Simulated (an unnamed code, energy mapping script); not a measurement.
# EuGe3Ir: energy mapping under PBE+U (6 eV), part 2 of 3

Aim: the exchange couplings of EuGe3Ir from the energies of a few collinear orders, and the ordering temperature that they give.

PBE with U = 6 eV on Eu f, ortho-atomic projectors; plane waves, U on orthogonalised atomic orbitals unless named otherwise, collinear spin, no spin–orbit coupling.

So far. Step 4 (Run 3 (parallel; cell B, 10 atoms)): The run ends ferromagnetic. For each magnetic atom its energy differs from the parallel run of the first cell by 0.86 meV, an error that one common reference would have brought in. Step 5 (Compensated +− start in cell B (10 atoms)): The run ends antiferromagnetic, 2.79 meV a magnetic atom below the parallel order of its cell (energies taken at zero occupation width, not the printed F).

## 6. Parallel start in cell C (10 atoms)

A new cell needs its own zero of energy.

This run holds the same structure in another cell (b 4.472 → 5.973 Å, c 10.135 → 8.700 Å, α 90.0 → 72.4°, β 90.0 → 75.1°, γ 90.0 → 68.0°).

File input.yaml:

```yaml
crystal:
  lattice:
    - [4.472308, 0.0, 0.0]
    - [2.236154, -2.236154, -5.067373]
    - [2.236154, 6.708462, -5.067373]
  atoms:
    - { symbol: Eu, position: [0.000351, 0.9994735, 0.9998245], spin: 7.0 }
    - { symbol: Eu, position: [0.000351, 0.4994735, 0.4998245], spin: 7.0 }
    - { symbol: Ge, position: [0.745076, 0.632386, 0.877462] }
    - { symbol: Ge, position: [0.745076, 0.132386, 0.377462] }
    - { symbol: Ge, position: [0.245076, 0.382386, 0.127462] }
    - { symbol: Ge, position: [0.245076, 0.882386, 0.627462] }
    - { symbol: Ge, position: [0.584381, 0.1234285, 0.7078095] }
    - { symbol: Ge, position: [0.584381, 0.6234285, 0.2078095] }
    - { symbol: Ir, position: [0.347716, 0.478426, 0.826142] }
    - { symbol: Ir, position: [0.347716, 0.978426, 0.326142] }
magnetization:
  spin_polarized: true
kpoints:
  mp_grid: { grid: [11, 11, 11] }
hamiltonian:
  xc: pbe
  hubbard:
    sites:
      - { species: Eu, l: f, u_eff: 6.0 }
      - { site: 0, l: f, u_eff: 6.0, starting_ns: [{ spin: up, occupation_matrix: eu1_major }, { spin: down, occupation_matrix: eu1_minor }] }
      - { site: 1, l: f, u_eff: 6.0, starting_ns: [{ spin: up, occupation_matrix: eu1_major }, { spin: down, occupation_matrix: eu1_minor }] }
    projectors: ortho-atomic
    occupation_matrices:
      eu1_major:
        matrix:
          - [0.987, 0.0, 0.0, 0.0, 0.0, 0.0, 0.0]
          - [0.0, 0.992, 0.0, 0.0, 0.0, -0.003, 0.0]
          - [0.0, 0.0, 0.992, 0.0, 0.0, 0.0, 0.003]
          - [0.0, 0.0, 0.0, 0.992, 0.0, 0.0, 0.0]
          - [0.0, 0.0, 0.0, 0.0, 0.986, 0.0, 0.0]
          - [0.0, -0.003, 0.0, 0.0, 0.0, 0.991, 0.0]
          - [0.0, 0.0, 0.003, 0.0, 0.0, 0.0, 0.991]
      eu1_minor:
        matrix:
          - [0.002, 0.0, 0.0, 0.0, 0.0, 0.0, 0.0]
          - [0.0, 0.001, 0.0, 0.0, 0.0, 0.0, 0.0]
          - [0.0, 0.0, 0.001, 0.0, 0.0, 0.0, 0.0]
          - [0.0, 0.0, 0.0, 0.002, 0.0, 0.0, 0.0]
          - [0.0, 0.0, 0.0, 0.0, 0.002, 0.0, 0.0]
          - [0.0, 0.0, 0.0, 0.0, 0.0, 0.001, 0.0]
          - [0.0, 0.0, 0.0, 0.0, 0.0, 0.0, 0.001]
scf:
  occupations: { method: fermi_dirac, width: 0.1 }
output:
  eigenvalues: true
```

Started as:

```bash
> dft run input.yaml --threads 8 --pin off --max-ram 61440MiB --backend cuda --events-out ev --progress --plain --runs-dir out --max-vram 78GiB
```

Numbers of over 12 decimals in the logs are rounded to 6 here.

Output:

```text
[...]
Crystal: 10 atoms, lattice volume = 202.711 Å³
Basis set: ecut = 420 eV, 3953 PW (Γ)
Bands: 100, of which v1, the nominal top of the filled ones, is band 76 counted from 1 (75 counted from 0)
Symmetry: 4 space group operations
[...]
k-points: 366 of 1331 (time reversal used)
[...]
Internal energy: -67178.536583 eV  (E = F + TS)
E sigma→0 (E₀):  -67178.592446 eV
Entropy (-TS):   -0.111727 eV (-11.173 meV/atom)
Fermi energy:    13.249785 eV
[...]
--- Specified on-site occupations, and those of the state reported ---
  electrons in the specified blocks: 13.8820 specified, 13.8850 found
[...]
--- Band table (eV; the first three rows and the last of 732) ---
[...]
Occupation matrices written to <dir>
[key lines of the parts left out:]
SCF converged after 17 iterations
Magnetization: 13.9593 μB (82.9797 up, 69.0203 down)
Free energy (F): -67178.648310 eV
```

Run time: 25 s. Hardware: 1 × NVIDIA GB200 with 8 threads of Arm Neoverse V2, shared host; peak memory 3.9 GiB.

The run ends ferromagnetic. For each magnetic atom its energy differs from the parallel run of the first cell by -1.10 meV, an error that one common reference would have brought in.

## 7. Compensated +− start in cell C (10 atoms)

This order reverses 2 of the 4 neighbours at 4.47 Å, 4 of the 8 neighbours at 5.97 Å and 4 of the 4 neighbours at 6.33 Å, counted for an average magnetic atom.

input.yaml, as its differences from that of step 6:

```diff
@@ -7,3 +7,3 @@
     - { symbol: Eu, position: [0.000351, 0.9994735, 0.9998245], spin: 7.0 }
-    - { symbol: Eu, position: [0.000351, 0.4994735, 0.4998245], spin: 7.0 }
+    - { symbol: Eu, position: [0.000351, 0.4994735, 0.4998245], spin: -7.0 }
     - { symbol: Ge, position: [0.745076, 0.632386, 0.877462] }
@@ -26,3 +26,3 @@
       - { site: 0, l: f, u_eff: 6.0, starting_ns: [{ spin: up, occupation_matrix: eu1_major }, { spin: down, occupation_matrix: eu1_minor }] }
-      - { site: 1, l: f, u_eff: 6.0, starting_ns: [{ spin: up, occupation_matrix: eu1_major }, { spin: down, occupation_matrix: eu1_minor }] }
+      - { site: 1, l: f, u_eff: 6.0, starting_ns: [{ spin: up, occupation_matrix: eu1_minor }, { spin: down, occupation_matrix: eu1_major }] }
     projectors: ortho-atomic
```

Output:

```text
[...]
Crystal: 10 atoms, lattice volume = 202.711 Å³
Basis set: ecut = 420 eV, 3953 PW (Γ)
Bands: 100, of which v1, the nominal top of the filled ones, is band 76 counted from 1 (75 counted from 0)
Symmetry: 2 space group operations
[...]
k-points: 366 of 1331 (time reversal used)
[...]
Starting moments: Σ|m| = 14 μB on 2 of 10 sites
[...]
SCF 1 converged in 15 iterations: F = -67178.654079 eV  dr2 = 1.01e-8
[...]
SCF converged after 15 iterations
[...]
--- Specified on-site occupations, and those of the state reported ---
  electrons in the specified blocks: 13.8820 specified, 13.8837 found
[...]
--- Band table (eV; the first three rows and the last of 732) ---
[...]
Occupation matrices written to <dir>
```

Run time: 25 s. Hardware: 1 × NVIDIA GB200 with 8 threads; peak memory 3.9 GiB.

The run ends antiferromagnetic, 2.89 meV a magnetic atom below the parallel order of its cell (energies taken at zero occupation width, not the printed F).

## 8. Parallel start in cell D (15 atoms)

A new cell needs its own zero of energy.

File input.yaml:

```yaml
crystal:
  lattice:
    - [2.236154, -2.236154, -5.067373]
    - [2.236154, -2.236154, 5.067373]
    - [-8.944616, -4.472308, 0.0]
  atoms:
    - { symbol: Eu, position: [0.332982333, 0.333684333, 0.666666667], spin: 7.0 }
    - { symbol: Eu, position: [0.666315667, 0.667017667, 0.333333333], spin: 7.0 }
    - { symbol: Eu, position: [0.999649, 0.000351, 0.0], spin: 7.0 }
    - { symbol: Ge, position: [0.254924, 0.745076, 0.5] }
    - { symbol: Ge, position: [0.588257333, 0.078409333, 0.166666667] }
    - { symbol: Ge, position: [0.921590667, 0.411742667, 0.833333333] }
    - { symbol: Ge, position: [0.754924, 0.245076, 0.5] }
    - { symbol: Ge, position: [0.088257333, 0.578409333, 0.166666667] }
    - { symbol: Ge, position: [0.421590667, 0.911742667, 0.833333333] }
    - { symbol: Ge, position: [0.748952333, 0.917714333, 0.666666667] }
    - { symbol: Ge, position: [0.082285667, 0.251047667, 0.333333333] }
    - { symbol: Ge, position: [0.415619, 0.584381, 0.0] }
    - { symbol: Ir, position: [0.985617333, 0.681049333, 0.666666667] }
    - { symbol: Ir, position: [0.318950667, 0.014382667, 0.333333333] }
    - { symbol: Ir, position: [0.652284, 0.347716, 0.0] }
magnetization:
  spin_polarized: true
kpoints:
  mp_grid: { grid: [9, 9, 9] }
hamiltonian:
  xc: pbe
  hubbard:
    sites:
      - { species: Eu, l: f, u_eff: 6.0 }
      - { site: 0, l: f, u_eff: 6.0, starting_ns: [{ spin: up, occupation_matrix: eu1_major }, { spin: down, occupation_matrix: eu1_minor }] }
      - { site: 1, l: f, u_eff: 6.0, starting_ns: [{ spin: up, occupation_matrix: eu1_major }, { spin: down, occupation_matrix: eu1_minor }] }
      - { site: 2, l: f, u_eff: 6.0, starting_ns: [{ spin: up, occupation_matrix: eu1_major }, { spin: down, occupation_matrix: eu1_minor }] }
    projectors: ortho-atomic
    occupation_matrices:
      eu1_major:
        matrix:
          - [0.987, 0.0, 0.0, 0.0, 0.0, 0.0, 0.0]
          - [0.0, 0.992, 0.0, 0.0, 0.0, -0.003, 0.0]
          - [0.0, 0.0, 0.992, 0.0, 0.0, 0.0, 0.003]
          - [0.0, 0.0, 0.0, 0.992, 0.0, 0.0, 0.0]
          - [0.0, 0.0, 0.0, 0.0, 0.986, 0.0, 0.0]
          - [0.0, -0.003, 0.0, 0.0, 0.0, 0.991, 0.0]
          - [0.0, 0.0, 0.003, 0.0, 0.0, 0.0, 0.991]
      eu1_minor:
        matrix:
          - [0.002, 0.0, 0.0, 0.0, 0.0, 0.0, 0.0]
          - [0.0, 0.001, 0.0, 0.0, 0.0, 0.0, 0.0]
          - [0.0, 0.0, 0.001, 0.0, 0.0, 0.0, 0.0]
          - [0.0, 0.0, 0.0, 0.002, 0.0, 0.0, 0.0]
          - [0.0, 0.0, 0.0, 0.0, 0.002, 0.0, 0.0]
          - [0.0, 0.0, 0.0, 0.0, 0.0, 0.001, 0.0]
          - [0.0, 0.0, 0.0, 0.0, 0.0, 0.0, 0.001]
scf:
  occupations: { method: fermi_dirac, width: 0.1 }
output:
  eigenvalues: true
```

Output:

```text
[...]
Crystal: 15 atoms, lattice volume = 304.066 Å³
Basis set: ecut = 420 eV, 5905 PW (Γ)
Bands: 150, of which v1, the nominal top of the filled ones, is band 114 counted from 1 (113 counted from 0)
Symmetry: 12 space group operations
[...]
k-points: 125 of 729 (time reversal used)
[...]
Starting moments: Σ|m| = 21 μB on 3 of 15 sites
[...]
SCF iter   9: F=—  HF=-100767.972456 eV  |F-HF|=—  |Δ(HF+E_count)|=   3.17e-4  Δρ=1.53e-4 (↑1.53e-4 ↓1.44e-4)  dr2=4.69e-4  dr2_m=3.29e-6  M=20.938 μB ∫|m|=21.447 μB  β_m=0.76  ethr=3.64e-7  ⟨swp⟩=2.0  Hψ=59673  notcnv=0  defer=3981
[...]
SCF 1 converged in 15 iterations: F = -100767.972193 eV  dr2 = 7.22e-9
[...]
SCF converged after 15 iterations
[...]
Occupation matrices written to <dir>
```

Elapsed: 11 s, on 1 × NVIDIA GB200 with 8 threads; peak memory 3.2 GiB.

The run ends ferromagnetic. For each magnetic atom its energy differs from the parallel run of the first cell by -0.96 meV, an error that one common reference would have brought in.

## 9. Order 8: uncompensated ++−, cell D of 15 atoms

This order reverses 2.67 of the 4 neighbours at 4.47 Å, 2.67 of the 8 neighbours at 5.97 Å and 1.33 of the 4 neighbours at 6.33 Å, counted for an average magnetic atom.

input.yaml, as its differences from that of step 8:

```diff
@@ -8,3 +8,3 @@
     - { symbol: Eu, position: [0.666315667, 0.667017667, 0.333333333], spin: 7.0 }
-    - { symbol: Eu, position: [0.999649, 0.000351, 0.0], spin: 7.0 }
+    - { symbol: Eu, position: [0.999649, 0.000351, 0.0], spin: -7.0 }
     - { symbol: Ge, position: [0.254924, 0.745076, 0.5] }
@@ -32,3 +32,3 @@
       - { site: 1, l: f, u_eff: 6.0, starting_ns: [{ spin: up, occupation_matrix: eu1_major }, { spin: down, occupation_matrix: eu1_minor }] }
-      - { site: 2, l: f, u_eff: 6.0, starting_ns: [{ spin: up, occupation_matrix: eu1_major }, { spin: down, occupation_matrix: eu1_minor }] }
+      - { site: 2, l: f, u_eff: 6.0, starting_ns: [{ spin: up, occupation_matrix: eu1_minor }, { spin: down, occupation_matrix: eu1_major }] }
     projectors: ortho-atomic
```

Output:

```text
[...]
Crystal: 15 atoms, lattice volume = 304.066 Å³
Basis set: ecut = 420 eV, 5905 PW (Γ)
Bands: 150, of which v1, the nominal top of the filled ones, is band 114 counted from 1 (113 counted from 0)
Symmetry: 4 space group operations
[...]
k-points: 125 of 729 (time reversal used)
[...]
Starting moments: Σ|m| = 21 μB on 3 of 15 sites
[...]
SCF iter   9: F=—  HF=-100767.979317 eV  |F-HF|=—  |Δ(HF+E_count)|=   1.11e-3  Δρ=3.86e-4 (↑3.32e-4 ↓3.86e-4)  dr2=1.18e-3  dr2_m=1.62e-4  M=6.979 μB ∫|m|=21.444 μB  β_m=0.66  ethr=4.12e-7  ⟨swp⟩=2.0  Hψ=58080  notcnv=0  defer=5271
[...]
SCF 1 converged in 15 iterations: F = -100767.978712 eV  dr2 = 1.48e-8
[...]
SCF converged after 15 iterations
[...]
Occupation matrices written to <dir>
```

Wall time 12 s (1 × NVIDIA GB200 with 8 threads); peak memory 3.3 GiB.

The run ends ferrimagnetic, 2.18 meV a magnetic atom below the parallel order of its cell (energies taken at zero occupation width, not the printed F).

## 10. Order 9: parallel, cell E of 15 atoms

A new cell needs its own zero of energy.

This run holds the same structure in another cell (a 5.973 → 4.472 Å, b 5.973 → 8.700 Å, c 10.000 → 8.700 Å, α 99.6 → 71.3°, β 99.6 → 75.1°, γ 116.1 → 75.1°).

File input.yaml:

```yaml
crystal:
  lattice:
    - [0.0, -4.472308, 0.0]
    - [-6.708462, -2.236154, 5.067373]
    - [-6.708462, -2.236154, -5.067373]
  atoms:
    - { symbol: Eu, position: [0.333333333, 0.667017667, 0.666315667], spin: 7.0 }
    - { symbol: Eu, position: [0.666666667, 0.333684333, 0.332982333], spin: 7.0 }
    - { symbol: Eu, position: [0.0, 0.000351, 0.999649], spin: 7.0 }
    - { symbol: Ge, position: [0.5, 0.745076, 0.254924] }
    - { symbol: Ge, position: [0.833333333, 0.411742667, 0.921590667] }
    - { symbol: Ge, position: [0.166666667, 0.078409333, 0.588257333] }
    - { symbol: Ge, position: [0.833333333, 0.911742667, 0.421590667] }
    - { symbol: Ge, position: [0.166666667, 0.578409333, 0.088257333] }
    - { symbol: Ge, position: [0.5, 0.245076, 0.754924] }
    - { symbol: Ge, position: [0.333333333, 0.251047667, 0.082285667] }
    - { symbol: Ge, position: [0.666666667, 0.917714333, 0.748952333] }
    - { symbol: Ge, position: [0.0, 0.584381, 0.415619] }
    - { symbol: Ir, position: [0.333333333, 0.014382667, 0.318950667] }
    - { symbol: Ir, position: [0.666666667, 0.681049333, 0.985617333] }
    - { symbol: Ir, position: [0.0, 0.347716, 0.652284] }
magnetization:
  spin_polarized: true
kpoints:
  mp_grid: { grid: [10, 10, 10] }
hamiltonian:
  xc: pbe
  hubbard:
    sites:
      - { species: Eu, l: f, u_eff: 6.0 }
      - { site: 0, l: f, u_eff: 6.0, starting_ns: [{ spin: up, occupation_matrix: eu1_major }, { spin: down, occupation_matrix: eu1_minor }] }
      - { site: 1, l: f, u_eff: 6.0, starting_ns: [{ spin: up, occupation_matrix: eu1_major }, { spin: down, occupation_matrix: eu1_minor }] }
      - { site: 2, l: f, u_eff: 6.0, starting_ns: [{ spin: up, occupation_matrix: eu1_major }, { spin: down, occupation_matrix: eu1_minor }] }
    projectors: ortho-atomic
    occupation_matrices:
      eu1_major:
        matrix:
          - [0.987, 0.0, 0.0, 0.0, 0.0, 0.0, 0.0]
          - [0.0, 0.992, 0.0, 0.0, 0.0, -0.003, 0.0]
          - [0.0, 0.0, 0.992, 0.0, 0.0, 0.0, 0.003]
          - [0.0, 0.0, 0.0, 0.992, 0.0, 0.0, 0.0]
          - [0.0, 0.0, 0.0, 0.0, 0.986, 0.0, 0.0]
          - [0.0, -0.003, 0.0, 0.0, 0.0, 0.991, 0.0]
          - [0.0, 0.0, 0.003, 0.0, 0.0, 0.0, 0.991]
      eu1_minor:
        matrix:
          - [0.002, 0.0, 0.0, 0.0, 0.0, 0.0, 0.0]
          - [0.0, 0.001, 0.0, 0.0, 0.0, 0.0, 0.0]
          - [0.0, 0.0, 0.001, 0.0, 0.0, 0.0, 0.0]
          - [0.0, 0.0, 0.0, 0.002, 0.0, 0.0, 0.0]
          - [0.0, 0.0, 0.0, 0.0, 0.002, 0.0, 0.0]
          - [0.0, 0.0, 0.0, 0.0, 0.0, 0.001, 0.0]
          - [0.0, 0.0, 0.0, 0.0, 0.0, 0.0, 0.001]
scf:
  occupations: { method: fermi_dirac, width: 0.1 }
output:
  eigenvalues: true
```

Output:

```text
[...]
Crystal: 15 atoms, lattice volume = 304.066 Å³
Basis set: ecut = 420 eV, 5969 PW (Γ)
Bands: 150, of which v1, the nominal top of the filled ones, is band 114 counted from 1 (113 counted from 0)
Symmetry: 12 space group operations
[...]
k-points: 171 of 1000 (time reversal used)
[...]
Starting moments: Σ|m| = 21 μB on 3 of 15 sites
[...]
SCF iter  15: F=—  HF=-100767.971245 eV  |F-HF|=—  |Δ(HF+E_count)|=   2.58e-5  Δρ=4.79e-5 (↑4.79e-5 ↓1.33e-5)  dr2=4.18e-6  dr2_m=2.45e-6  M=20.934 μB ∫|m|=21.449 μB  β_m=0.88  ethr=3.31e-10  ⟨swp⟩=3.0  Hψ=107356  notcnv=0  defer=5568
[...]
SCF 1 converged in 17 iterations: F = -100767.971244 eV  dr2 = 2.84e-8
[...]
SCF converged after 17 iterations
[...]
Occupation matrices written to <dir>
```

It took 17 s on 1 × NVIDIA GB200 with 8 threads; peak memory 4 GiB.

The run ends ferromagnetic. For each magnetic atom its energy differs from the parallel run of the first cell by -0.36 meV, an error that one common reference would have brought in.

(Continued in part 3 of 3.)

[Logs and program files are shortened in this print: banners, set-up blocks, solver, clock and traceback lines can be left out without a mark of their own.]

[Logs are printed without paths, hosts, clocks, repeated set-up lines and the standing remarks that a program may print on its own settings, such as how far it seeks lower states.]

[Hosts, paths, dates, database ids (printed as entryN), source tags and the programs' standing remarks are cut or masked in the printed files.]

[Where a cell is said to come from a database of computed structures, the database is the Materials Project.]
